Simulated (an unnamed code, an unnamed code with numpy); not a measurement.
# Carriers in Ga2O3, part 2 of 2

How do electrons and holes move in Ga2O3? Find the band edges, their curvature and the transport coefficients against doping.

unnamed code; DFT PBEsol, scalar-relativistic, plane waves, PAW; PAW set soft_1.

So far, gap on the ground-state mesh (eV): step 2 (a first look on a coarse mesh) 1.17; step 3 (relaxation) 1.49; step 4 (tighter thresholds) 1.49. The relaxed cell has a, b, c = 2.789, 9.276, 7.149 Å (conventional setting).

## 8. Curvature at the band edges

The curvature is taken from levels at small steps around each extremum, in 13 directions and at two step lengths.

File input.yaml:

```yaml
crystal:
  lattice:
    - [1.3945063439, -4.6378432541, 0.0]
    - [1.3945063439, 4.6378432541, 0.0]
    - [0.0, 0.0, 7.1493966736]
  atoms:
    - { symbol: Ga, position: [0.2483981995, 0.7516018005, 0.75] }
    - { symbol: Ga, position: [0.7516018005, 0.2483981995, 0.25] }
    - { symbol: Ga, position: [0.0, 0.0, 0.0] }
    - { symbol: Ga, position: [0.0, 0.0, 0.5] }
    - { symbol: O, position: [0.3618103884, 0.6381896116, 0.42580924] }
    - { symbol: O, position: [0.6381896116, 0.3618103884, 0.57419076] }
    - { symbol: O, position: [0.6381896116, 0.3618103884, 0.92580924] }
    - { symbol: O, position: [0.3618103884, 0.6381896116, 0.07419076] }
    - { symbol: O, position: [0.1052975012, 0.8947024988, 0.25] }
    - { symbol: O, position: [0.8947024988, 0.1052975012, 0.75] }
kpoints:
  mp_grid: { grid: [8, 8, 4] }
hamiltonian:
  xc: pbesol
  pseudopotentials: { kind: paw, paw: { folder: soft_1 }, xc_functional: pbe }
scf:
  occupations: { method: gaussian, width: 0.01 }
  n_extra_bands: 16
output:
  eigenvalues: true
  eigenstates:
    kpoints:
      - [0.0, 0.0, 0.0]
      - [0.001775541, 0.001775541, 0.0]
      - [-0.005905085, 0.005905085, 0.0]
      - [0.0, 0.0, 0.009102895]
      - [-0.002920029, 0.005431023, 0.0]
      - [0.005431023, -0.002920029, 0.0]
      - [0.001255497, 0.001255497, 0.006436718]
      - [0.001255497, 0.001255497, -0.006436718]
      [... 98 more points cut here ...]
basis:
  ecutwfc: 600.0
checkpoint:
  read: start.run
  write: ck
  compress: false
  write_wavefunctions: false
  write_every: 100000
```

Started as:

```console
$ dft run input.yaml --threads 8 --pin off --max-ram 16384MiB --backend cpu --events-out ev --progress --plain --runs-dir out
```

Wall time 11 s (8 threads of Arm Neoverse V1, shared host); peak memory 0.96 GiB.

Numbers from this step:

| Item | Value |
| --- | --- |
| gap | 1.482 eV |
| least direct gap at the extrema | 1.530 eV |

Principal masses from central differences at 0.008 and 0.03 1/Å; none where several bands meet, where no mass tensor could be fitted or where the gap at the point is too small for a parabola. Band extrema:

```tsv
band	point	k1	k2	k3	valleys in the zone	degeneracy	E - E_VBM (eV)	direct gap there (eV)	m1 (m_e)	m2 (m_e)	m3 (m_e)	DOS mass of one valley (m_e)	conductivity mass (m_e)	non-parabolicity (1/eV)
conduction	Γ	0	0	0	1	1	1.482	1.53	0.175	0.185	0.196	0.185	0.185	-
valence	Γ-SIGMA_0 0.21	0.0572	0.0562	0	2	1	0	2.469	0.551	2.34	4.92	1.85	1.23	-
```

Cartesian directions of the cell. Directional masses, by row:

```tsv
band	point	branch from the edge	offset from the edge (eV)	m along 100 (m_e)	m along 010 (m_e)	m along 001 (m_e)	m along 110 (m_e)	m along 101 (m_e)	m along 011 (m_e)	m along 111 (m_e)
conduction	Γ	1	0	0.185	0.196	0.175	0.19	0.18	0.185	0.185
valence	Γ-SIGMA_0 0.21	1	0	2.36	4.84	0.551	3.17	0.889	0.995	1.23
```

The band alignment (eV, zero at the valence-band maximum):

```tsv
	energy (eV)
conduction Γ	1.48
valence Γ-SIGMA_0 0.21	0.00
```

The refined gap is 1.482 eV, 6 meV under the value on the ground-state mesh, which misses an extremum.

## 9. Transport from the interpolated bands

The bands are interpolated by star functions and summed on a fine mesh. With rigid bands and one relaxation time τ, the Seebeck coefficient is free of τ and the conductivities scale with it.

This step: DFT PBEsol, scalar-relativistic, plane waves, PAW; PAW set soft_1 (unnamed code with numpy post-processing).

This step gave:

- hole density-of-states mass at 300 K: 3.24 m_e, all valleys
- electron density-of-states mass at 300 K: 0.176 m_e, all valleys; rough where light
- gap used: 1.482 eV

Rigid bands, constant relaxation time; rows that the mesh does not resolve are left out. Transport, by row:

```tsv
T (K)	doping (cm^-3, + holes)	mu - E_VBM (eV)	S x (uV/K)	S y (uV/K)	S z (uV/K)	sigma/tau x (1/(Ω m s))	sigma/tau y (1/(Ω m s))	sigma/tau z (1/(Ω m s))	kappa_e/tau x (W/(m K s))	kappa_e/tau y (W/(m K s))	kappa_e/tau z (W/(m K s))	S² sigma/tau x (W/(m K² s))	S² sigma/tau y (W/(m K² s))	S² sigma/tau z (W/(m K² s))	R_H, B along z (cm³/C)	Lorenz number (1e-8 V²/K²)	conductivity mass (m_e)	minority/majority carriers	mean S with tau ~ 1/DOS (uV/K)
300	-1.00e21	2.711	-12.7	-8.4	-7.8	7.48e19	6.38e19	6.78e19	5.56e14	4.65e14	5.25e14	1.20e10	4.46e9	4.12e9	-0.00622	2.5	0.41	4.20e-47	-1.5
300	-3.00e20	2.155	-19.8	-16.5	-17.9	3.04e19	2.64e19	2.51e19	2.15e14	1.93e14	1.76e14	1.19e10	7.16e9	8.03e9	-0.0207	2.38	0.31	3.00e-37	-5.3
300	-1.00e20	1.854	-28.5	-29.6	-23.7	1.19e19	1.06e19	1.10e19	8.96e13	7.68e13	7.92e13	9.62e9	9.30e9	6.18e9	-0.063	2.45	0.253	1.00e-31	-10.4
300	1.00e17	0.1884	820.4	842.5	828.4	1.13e15	5.99e14	4.35e15	6.30e9	3.40e9	2.26e10	7.62e8	4.25e8	2.99e9	53.4	1.77	1.39	3.50e-21	768.1
300	1.00e18	0.1288	622.1	644.1	630	1.13e16	5.99e15	4.35e16	6.30e10	3.40e10	2.26e11	4.38e9	2.48e9	1.73e10	5.34	1.77	1.39	3.40e-23	569.8
300	3.00e18	0.1003	527.6	549.6	535.5	3.39e16	1.80e16	1.30e17	1.89e11	1.02e11	6.79e11	9.44e9	5.43e9	3.74e10	1.78	1.77	1.39	3.80e-24	475.4
300	1.00e19	0.0687	424.5	446.4	432.3	1.13e17	5.99e16	4.34e17	6.30e11	3.41e11	2.26e12	2.03e10	1.19e10	8.12e10	0.532	1.78	1.39	3.40e-25	372.4
300	3.00e19	0.039	331.7	353.1	339	3.34e17	1.80e17	1.30e18	1.89e12	1.02e12	6.79e12	3.68e10	2.24e10	1.49e11	0.176	1.79	1.4	3.60e-26	280
300	1.00e20	0.0035	234.4	254.1	240	1.08e18	5.97e17	4.24e18	6.34e12	3.42e12	2.26e13	5.92e10	3.86e10	2.44e11	0.0514	1.82	1.43	2.70e-27	183.7
300	3.00e20	-0.0364	156.6	170.5	156.5	2.99e18	1.78e18	1.21e19	1.91e13	1.03e13	6.77e13	7.32e10	5.17e10	2.97e11	0.0158	1.91	1.5	1.90e-28	106.6
300	1.00e21	-0.1013	97.8	91.9	83.8	8.69e18	5.62e18	3.44e19	6.16e13	3.39e13	2.21e14	8.31e10	4.75e10	2.42e11	0.00336	2.16	1.73	4.70e-30	41.2
600	-3.00e20	2.15	-33.7	-33.1	-33	2.99e19	2.62e19	2.47e19	4.29e14	3.76e14	3.61e14	3.40e10	2.87e10	2.68e10	-0.0208	2.4	0.314	1.30e-18	-10.5
600	-1.00e20	1.846	-59.3	-59.5	-52.6	1.19e19	1.05e19	1.08e19	1.66e14	1.46e14	1.49e14	4.19e10	3.72e10	2.97e10	-0.0626	2.32	0.255	1.40e-15	-22.7
600	-3.00e19	1.65	-109.3	-110.5	-103.2	4.07e18	3.55e18	3.99e18	5.23e13	4.57e13	4.96e13	4.86e10	4.33e10	4.26e10	-0.209	2.12	0.218	2.10e-13	-66.8
600	-3.00e18	1.459	-272.1	-273.4	-267.2	4.44e17	3.83e17	4.54e17	5.06e12	4.40e12	4.93e12	3.29e10	2.86e10	3.24e10	-2.09	1.87	0.198	8.40e-11	-220.9
600	-1.00e18	1.396	-363.5	-364.8	-358.7	1.49e17	1.29e17	1.53e17	1.67e12	1.45e12	1.63e12	1.97e10	1.71e10	1.97e10	-6.27	1.84	0.196	8.50e-10	-311.1
600	-1.00e17	1.275	-560.4	-561.7	-555.6	1.50e16	1.29e16	1.54e16	1.67e11	1.45e11	1.63e11	4.70e9	4.07e9	4.75e9	-62.7	1.83	0.195	8.90e-8	-507.3
600	1.00e17	0.4354	934.7	932.9	924	9.21e14	5.33e14	3.50e15	1.06e10	5.11e9	3.50e10	8.04e8	4.64e8	2.99e9	36.3	1.71	1.71	9.00e-8	861.9
600	1.00e18	0.3163	736.3	734.5	725.6	9.20e15	5.33e15	3.50e16	1.06e11	5.11e10	3.50e11	4.99e9	2.87e9	1.84e10	3.63	1.71	1.71	9.00e-10	663.7
600	3.00e18	0.2594	641.7	639.8	631	2.76e16	1.60e16	1.05e17	3.18e11	1.53e11	1.05e12	1.14e10	6.54e9	4.17e10	1.21	1.71	1.71	1.00e-10	569.1
600	1.00e19	0.1969	538.2	536.2	527.4	9.19e16	5.32e16	3.49e17	1.06e12	5.11e11	3.50e12	2.66e10	1.53e10	9.71e10	0.361	1.71	1.71	8.90e-12	465.6
600	3.00e19	0.1394	444.3	441.9	433.3	2.75e17	1.60e17	1.04e18	3.17e12	1.53e12	1.05e13	5.43e10	3.11e10	1.96e11	0.119	1.71	1.72	9.80e-13	371.6
600	1.00e20	0.0746	343.1	339.4	331.3	9.06e17	5.28e17	3.44e18	1.05e13	5.09e12	3.49e13	1.07e11	6.09e10	3.77e11	0.0345	1.73	1.74	8.40e-14	270.2
600	3.00e20	0.0108	255.1	248.1	241.5	2.65e18	1.56e18	9.98e18	3.10e13	1.52e13	1.04e14	1.72e11	9.58e10	5.82e11	0.0104	1.77	1.79	8.10e-15	181.8
600	1.00e21	-0.0734	169.6	154.8	153.1	8.29e18	4.83e18	3.00e19	9.74e13	4.96e13	3.35e14	2.38e11	1.16e11	7.03e11	0.00197	1.86	1.96	4.80e-16	96.7
900	-3.00e20	2.141	-50.1	-49.2	-49.9	2.96e19	2.60e19	2.46e19	6.22e14	5.43e14	5.38e14	7.43e10	6.30e10	6.12e10	-0.0209	2.36	0.316	3.20e-12	-16.5
900	-1.00e20	1.832	-87.1	-87.3	-79.2	1.17e19	1.03e19	1.05e19	2.34e14	2.05e14	2.09e14	8.87e10	7.84e10	6.56e10	-0.0628	2.22	0.26	5.20e-10	-39.1
900	-3.00e19	1.625	-151.7	-152.9	-143.5	3.92e18	3.43e18	3.77e18	7.25e13	6.33e13	6.64e13	9.03e10	8.02e10	7.76e10	-0.21	2.02	0.228	2.50e-8	-98.4
900	-1.00e19	1.499	-230.6	-231.9	-222.8	1.37e18	1.19e18	1.35e18	2.40e13	2.10e13	2.23e13	7.29e10	6.41e10	6.70e10	-0.63	1.91	0.216	3.80e-7	-174.4
900	-3.00e18	1.39	-328	-329.4	-320.5	4.19e17	3.64e17	4.17e17	7.16e12	6.24e12	6.67e12	4.51e10	3.95e10	4.28e10	-2.1	1.86	0.211	5.20e-6	-270.4
900	-1.00e18	1.3	-420.7	-422.2	-413.3	1.40e17	1.22e17	1.40e17	2.38e12	2.08e12	2.22e12	2.49e10	2.17e10	2.39e10	-6.3	1.84	0.21	5.00e-5	-362.7
900	-1.00e17	1.119	-617.3	-618.9	-608.4	1.42e16	1.23e16	1.42e16	2.54e11	2.17e11	2.77e11	5.40e9	4.70e9	5.24e9	-62.7	2.05	0.209	0.005	-559.6
900	1.00e17	0.7093	825.9	733.4	933.1	8.69e14	5.08e14	2.92e15	2.67e11	2.15e11	3.05e11	5.93e8	2.73e8	2.55e9	-110	20.3	1.97	0.0051	-616.4
900	1.00e18	0.5311	796.7	784.5	784.8	7.94e15	4.44e15	2.84e16	1.46e11	8.30e10	4.26e11	5.04e9	2.73e9	1.75e10	1.73	1.79	2.07	5.10e-5	648.8
900	3.00e18	0.4458	703.7	692.4	690.6	2.38e16	1.33e16	8.52e16	3.63e11	1.85e11	1.21e12	1.18e10	6.38e9	4.06e10	0.624	1.6	2.07	5.70e-6	618.4
900	1.00e19	0.3523	600.3	589	587	7.93e16	4.43e16	2.84e17	1.18e12	5.93e11	3.99e12	2.86e10	1.54e10	9.77e10	0.188	1.57	2.08	5.10e-7	522
900	3.00e19	0.2666	505.9	494.6	492.6	2.38e17	1.33e17	8.49e17	3.53e12	1.77e12	1.20e13	6.08e10	3.25e10	2.06e11	0.0618	1.57	2.08	5.60e-8	428.1
900	1.00e20	0.1715	403.2	391.5	389.8	7.87e17	4.40e17	2.81e18	1.17e13	5.89e12	3.97e13	1.28e11	6.74e10	4.26e11	0.0176	1.58	2.1	5.00e-9	325.6
900	3.00e20	0.0816	311.4	298.8	297.9	2.33e18	1.30e18	8.23e18	3.46e13	1.76e13	1.18e14	2.26e11	1.16e11	7.30e11	0.00495	1.59	2.14	5.20e-10	234
900	1.00e21	-0.0273	215.8	201.4	202.9	7.41e18	4.05e18	2.55e19	1.10e14	5.73e13	3.77e14	3.45e11	1.64e11	1.05e12	5.71e-4	1.64	2.29	3.80e-11	140.3
```

Mean of the diagonal. Seebeck coefficient against p-type doping:

```tsv
p-type doping (cm^-3)	300 K (μV/K)	600 K (μV/K)	900 K (μV/K)
1.0e17	830	930	831
1.0e18	632	732	789
3.0e18	538	638	696
1.0e19	434	534	592
3.0e19	341	440	498
1.0e20	243	338	395
3.0e20	161	248	303
1.0e21	91.2	159	207
```

The density of states has structure finer than the step of the table below, so its rows give means over 0.1 eV, whole bins alone (the curve runs from -1.5 to 2.98 eV). Peaks (eV: height): -1.14: 8.66, -0.58: 11.4, -0.40: 12.0.

Density of states against energy, zero at the valence-band maximum; means over each step:

energy (eV), density of states (states/eV/cell) and a bar:
```
     -1.4        7.1 #######################
     -1.3        6.5 #####################
     -1.2        7.3 ########################
     -1.1        8.3 ###########################
     -1.0        7.6 ########################
     -0.9        7.4 ########################
     -0.8        4.2 ##############
     -0.7        4.9 ################
     -0.6        9.3 ##############################
     -0.5        7.7 #########################
     -0.4        8.5 ###########################
     -0.3        3.2 ##########
     -0.2        2.6 ########
     -0.1        1.3 ####
      0.0        0.3 #
      0.1        0.0 
      0.2        0.0 
      0.3        0.0 
      0.4        0.0 
      0.5        0.0 
      0.6        0.0 
      0.7        0.0 
      0.8        0.0 
      0.9        0.0 
      1.0        0.0 
      1.1        0.0 
      1.2        0.0 
      1.3        0.0 
      1.4        0.0 
      1.5        0.0 
      1.6        0.0 
      1.7        0.0 
      1.8        0.0 
      1.9        0.0 
      2.0        0.1 
      2.1        0.1 
      2.2        0.1 
      2.3        0.1 
      2.4        0.1 
      2.5        0.1 
      2.6        0.1 
      2.7        0.2 
      2.8        0.2 #
      2.9        0.2 #
```

Settings: bands on 12×12×6 points, 1086 star functions (5 a point), sums on 90×90×33; no shift of the gap.

The thermal density-of-states mass of electrons, 0.18 mₑ, agrees with 0.18 mₑ from the curvature and the valley count.

## 10. What came out

```yaml
gap: 1.482 eV, indirect
valence_band_maximum: Γ–Σ0 at 0.21
conduction_band_minimum: Γ
electron_masses_m: 0.175, 0.185, 0.196
hole_masses_m: 0.551, 2.34, 4.92
hole_valleys: 2
seebeck_coefficient_at_300_k_p_type_1e19_cm_minus3_x_y_z: 424, 446, 432 µV/K
```

In words: Ga2O3 has an indirect gap of 1.48 eV at this level, from Γ–Σ0 at 0.21 to Γ, with conductivity masses of 0.18 mₑ (from the curvature) for electrons and 1.2 mₑ for holes. The conduction valley is nearly isotropic. At 1e20 cm⁻³ and 300 K the power factor over τ is larger for holes, by a factor of 14; equal relaxation times are assumed, which favours heavy bands. Between 1e17 and 1e18 cm⁻³ the Seebeck coefficient of holes falls by 198 µV/K, the (k/e) ln 10 = 198 µV/K a decade of a non-degenerate gas. Semilocal functionals usually give gaps that are too small, and light masses that are too light along with them. Spin–orbit coupling is left out, which can shift and split bands of the heavier elements. A zone-centre mode is imaginary: this structure is unstable and would distort. The PAW files were made for PBE, whichever functional acts on the valence electrons.

[Launcher and loader lines and one remark on files are left out of these logs.]

[Logs are printed without paths, hosts, clocks, repeated set-up lines and the standing remarks that a program may print on its own settings, such as how far it seeks lower states.]

[Hosts, paths, dates, database ids (printed as entryN), source tags and the programs' standing remarks are cut or masked in the printed files.]
